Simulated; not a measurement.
# LiBH4 (Ama2): a band-gap study from PBE to G0W0 at the band limit, part 2 of 2

Aim: a best estimate of the quasiparticle gap of LiBH4 (Ama2), with each correction and its cost laid out.

Density functionals, hybrids, G0W0, plane waves, PAW. Known limits of the many-body steps: not at the basis limit; coarse k mesh.

So far. Step 12 (G0W0, 2×4×4 mesh, 419 empty bands, screening to 150 eV): Against the run with 2×4×4 mesh, 194 empty bands, screening to 90 eV, the gap moves by +0.19 eV.

In doubt: masses and optical values from hybrid runs of this build are listed as unsure (steps 13, 16), which bears on the screening that GW takes from such a start.

### 13. G0W0@HSE06, 2×4×4 mesh, 419 empty bands, screening to 150 eV

The same correction from a different start measures what one shot leaves open.

This step: G0W0 on HSE06, plane waves, PAW.

input.yaml reads:

```yaml
crystal:
  lattice:
    - [6.395167, 0.0, 0.0]
    - [0.0, 2.815843, 2.789496]
    - [0.0, -2.815843, 2.789496]
  atoms:
    - { symbol: Li, position: [0.5, 0.005481, 0.005481] }
    - { symbol: Li, position: [0.0, 0.005481, 0.005481] }
    - { symbol: B, position: [0.75, 0.514749, 0.981264] }
    - { symbol: B, position: [0.25, 0.981264, 0.514749] }
    - { symbol: H, position: [0.594836, 0.52733, 0.163225] }
    - { symbol: H, position: [0.405164, 0.163225, 0.52733] }
    - { symbol: H, position: [0.905164, 0.52733, 0.163225] }
    - { symbol: H, position: [0.094836, 0.163225, 0.52733] }
    - { symbol: H, position: [0.75, 0.738911, 0.773245] }
    - { symbol: H, position: [0.25, 0.773245, 0.738911] }
    - { symbol: H, position: [0.75, 0.256414, 0.810946] }
    - { symbol: H, position: [0.25, 0.810946, 0.256414] }
kpoints:
  mp_grid: { grid: [2, 4, 4] }
hamiltonian:
  xc: hse06
scf:
  occupations: { method: fixed }
gw:
  n_empty_bands: 419
  ecut_chi: 150.0
  qp_bands: [v4, c4]
  qp_kpoints: band_edges
  screening: { model: contour_deformation }
```

Launch:

```sh
$ dft run input.yaml --threads 3 --pin off --max-ram 64512MiB --backend cuda --events-out ev --progress --plain --runs-dir out --devices 1 --max-vram 24GiB  # rebuilt from the run's record
```

Wall time 43 s (1 × NVIDIA H100 80GB HBM3 (shared by 3 runs) with 3 threads of AMD EPYC 7R13 (Zen 3), shared host); peak memory 1.9 GiB; 51 s of CPU time.

This step gave:

| Property | Result |
| --- | --- |
| bands summed | 429 |
| RPA ε∞ on this mesh (eigenvalues) | 2.192, 2.198, 2.198 |
| plane waves in the screening matrix | 409 |
| G0W0 gap on the mesh | 8.667 eV |
| k of the valence top | 0, 0, 0.25 |
| k of the conduction bottom | 0, -0.5, -0.5 |
| starting gap on the mesh | 6.607 eV |
| least direct G0W0 gap on the computed points | 9.585 eV |

Against the run with 2×4×4 mesh, 419 empty bands, screening to 150 eV on PBE, the gap moves by +0.57 eV, while the start moved by +1.19 eV.

### 14. G0W0@PBE, 2×4×4 mesh, 419 empty bands, screening to 150 eV, plasmon pole

A plasmon pole stands in for the full frequency dependence of the screening; this run shows what that costs in accuracy.

This step: G0W0 on PBE, plane waves, PAW.

Changes to input.yaml since step 13:

```diff
@@ -21,3 +21,3 @@
 hamiltonian:
-  xc: hse06
+  xc: pbe
 scf:
@@ -29,2 +29,2 @@
   qp_kpoints: band_edges
-  screening: { model: contour_deformation }
+  screening: { model: godby_needs }
```

Wall time 20 s (1 × NVIDIA H100 80GB HBM3 (shared by 3 runs) with 3 threads); peak memory 2.2 GiB; 38 s of CPU time.

Numbers from this step:

| Item | Value |
| --- | --- |
| bands summed | 429 |
| plasmon-pole fit frequency | 16.57 eV |
| RPA ε∞ on this mesh (eigenvalues) | 2.405, 2.410, 2.411 |
| plane waves in the screening matrix | 409 |
| G0W0 gap on the mesh | 8.045 eV |
| k of the valence top | 0, 0, 0.25 |
| k of the conduction bottom | 0, -0.5, -0.5 |
| starting gap on the mesh | 5.416 eV |
| least direct G0W0 gap on the computed points | 8.950 eV |

Against the run with 2×4×4 mesh, 419 empty bands, screening to 150 eV, the gap moves by −0.05 eV.

### 15. G0W0@PBE, 2×4×4 mesh, 621 empty bands, screening to 195 eV, hard PAW files

Other atomic data (hard PAW) test the pseudisation: the cutoff goes from 420 to 800 eV, with the same valence electrons. Bands and screening cutoff change too, so the step is no clean test of the files.

Changes to input.yaml since step 14:

```diff
@@ -22,2 +22,3 @@
   xc: pbe
+  pseudopotentials: { kind: paw, source: dft }
 scf:
@@ -25,6 +26,6 @@
 gw:
-  n_empty_bands: 419
-  ecut_chi: 150.0
+  n_empty_bands: 621
+  ecut_chi: 195.0
   qp_bands: [v4, c4]
   qp_kpoints: band_edges
-  screening: { model: godby_needs }
+  screening: { model: contour_deformation }
```

Wall time 18 s (1 × NVIDIA H100 80GB HBM3 (shared by 3 runs) with 3 threads); peak memory 2.7 GiB.

Numbers from this step:

```
bands summed                                 : 631
RPA ε∞ on this mesh (eigenvalues)            : 2.405, 2.409, 2.411
plane waves in the screening matrix          : 635
G0W0 gap on the mesh                         : 8.157 eV
k of the valence top                         : 0, 0, 0.25
k of the conduction bottom                   : 0, -0.5, -0.5
starting gap on the mesh                     : 5.416 eV
least direct G0W0 gap on the computed points : 9.033 eV
```

Against the run with 2×4×4 mesh, 419 empty bands, screening to 150 eV, the gap moves by +0.06 eV.

### 16. G0W0@PBE0, 2×4×4 mesh, 419 empty bands, screening to 150 eV

This step: G0W0 on PBE0, plane waves, PAW.

Changes to input.yaml since step 15:

```diff
@@ -21,4 +21,3 @@
 hamiltonian:
-  xc: pbe
-  pseudopotentials: { kind: paw, source: dft }
+  xc: pbe0
 scf:
@@ -26,4 +25,4 @@
 gw:
-  n_empty_bands: 621
-  ecut_chi: 195.0
+  n_empty_bands: 419
+  ecut_chi: 150.0
   qp_bands: [v4, c4]
```

Run time: 30 s. Hardware: 1 × NVIDIA H100 80GB HBM3 (shared by 3 runs) with 3 threads; peak memory 1.9 GiB; 40 s of CPU time.

This step gave:

```yaml
bands_summed: 429
rpa_eps_infinity_on_this_mesh_eigenvalues: 2.123, 2.128, 2.129
plane_waves_in_the_screening_matrix: 409
g0w0_gap_on_the_mesh: 8.883 eV
k_of_the_valence_top: 0, 0, 0.25
k_of_the_conduction_bottom: 0, -0.5, -0.5
starting_gap_on_the_mesh: 7.344 eV
least_direct_g0w0_gap_on_the_computed_points: 9.813 eV
```

Against the run with 2×4×4 mesh, 419 empty bands, screening to 150 eV on HSE06, the gap moves by +0.22 eV, while the start moved by +0.74 eV.

### 17. The ladder

Times are wall times on 1 × NVIDIA H100 80GB HBM3 (shared by 3 runs) with 3 threads of AMD EPYC 7R13 (Zen 3), shared host, good to a factor of about two. G0W0 rows are gaps on the mesh, lowered by the amount that the mesh misses the start's edges, a rough step that assumes the same correction there.

| level | gap (eV) | least direct gap (eV) | time |
| --- | --- | --- | --- |
| PBE | 5.41 | 6.21 | 3.2 s |
| LDA | 4.96 | 5.80 | 2.6 s |
| PBEsol | 5.16 | 5.98 | 2.4 s |
| r2SCAN | 5.79 | 6.62 | 2.7 s |
| HSE06 | 6.60 | 7.47 | 12 s |
| PBE0 | 7.33 | 8.22 | 21 s |
| DDH-PBE0 | 8.41 | 9.33 | 13 s |
| G0W0@PBE (68 empty bands) | 7.64 | - | 9.1 s |
| G0W0@PBE (194 empty bands) | 7.90 | - | 12 s |
| G0W0@PBE (419 empty bands) | 8.09 | - | 12 s |
| G0W0@HSE06 (419 empty bands) | 8.66 | - | 43 s |
| G0W0@PBE (419 empty bands, plasmon pole) | 8.04 | - | 20 s |
| G0W0@PBE (621 empty bands, hard PAW) | 8.15 | - | 18 s |
| G0W0@PBE0 (419 empty bands) | 8.87 | - | 30 s |

### 18. Adding up the best estimate

| term | eV | running total (eV) |
| --- | --- | --- |
| G0W0 on the mesh, top rung | 8.097 | 8.097 |
| to the limit, by a line in one over the bands through the two top rungs | +0.169 | 8.266 |
| band edges off the mesh | −0.008 | 8.258 |

Changes that are not added in, each against a run with equal bands and cutoff:

| change | eV |
| --- | --- |
| start HSE06 | +0.57 |
| plasmon pole in place of full frequency | −0.05 |
| start PBE0 | +0.79 |

### 19. Results

- PBE gap: 5.41 eV, indirect
- HSE06: 6.60 eV
- PBE0: 7.33 eV
- DDH-PBE0: 8.41 eV
- G0W0, top rung on the mesh: 8.10 eV
- best estimate, G0W0@PBE: 8.26 eV
- GW settings of the top rung: 2×4×4 mesh, 419 empty bands, screening to 150 eV
- known limits: one-shot GW, static lattice; one k mesh, untested; coarse k mesh

**Reading.** The best estimate for G0W0@PBE is 8.26 eV, indirect by PBE, against 5.41 eV at the start. The pair of rungs below gives a limit −0.19 eV away. On hard PAW files with 631 bands the gap on the mesh is 8.16 eV, against a limit of 8.27 eV on default PAW files; that run is itself short of its own limit, so the pair doesn't isolate the files. Of the changes left open the largest, +0.79 eV, comes from starting at PBE0. Among the functionals DDH-PBE0 comes nearest: +0.15 eV from the estimate. The RPA ε∞ on the GW mesh averages 2.4 against 2.6 from perturbation theory, which takes a denser mesh of its own and holds the xc response as well. All runs took 3.5 min, 68 % of it in G0W0. The 2×4×4 mesh is coarse for this cell (its supercell is 13 Å along the shortest edge). The RPA ε∞ on it, from the PBE start, is 2.41; such meshes misread the long-range screening, most where the gap is narrow.

[Paths, hosts, dates, memory and timing lines, banners, echoed tables and standing remarks are left out of the program output.]

[Logs are printed without paths, hosts, clocks, repeated set-up lines and the standing remarks that a program may print on its own settings, such as how far it seeks lower states.]

[Runs of the session that timed out or met a known fault of the program may be left out.]

[Cells called generated may have been cut or substituted from an entry of the Crystallography Open Database or the Materials Project.]

[Hosts, paths, dates, database ids (printed as entryN), source tags and the programs' standing remarks are cut or masked in the printed files.]
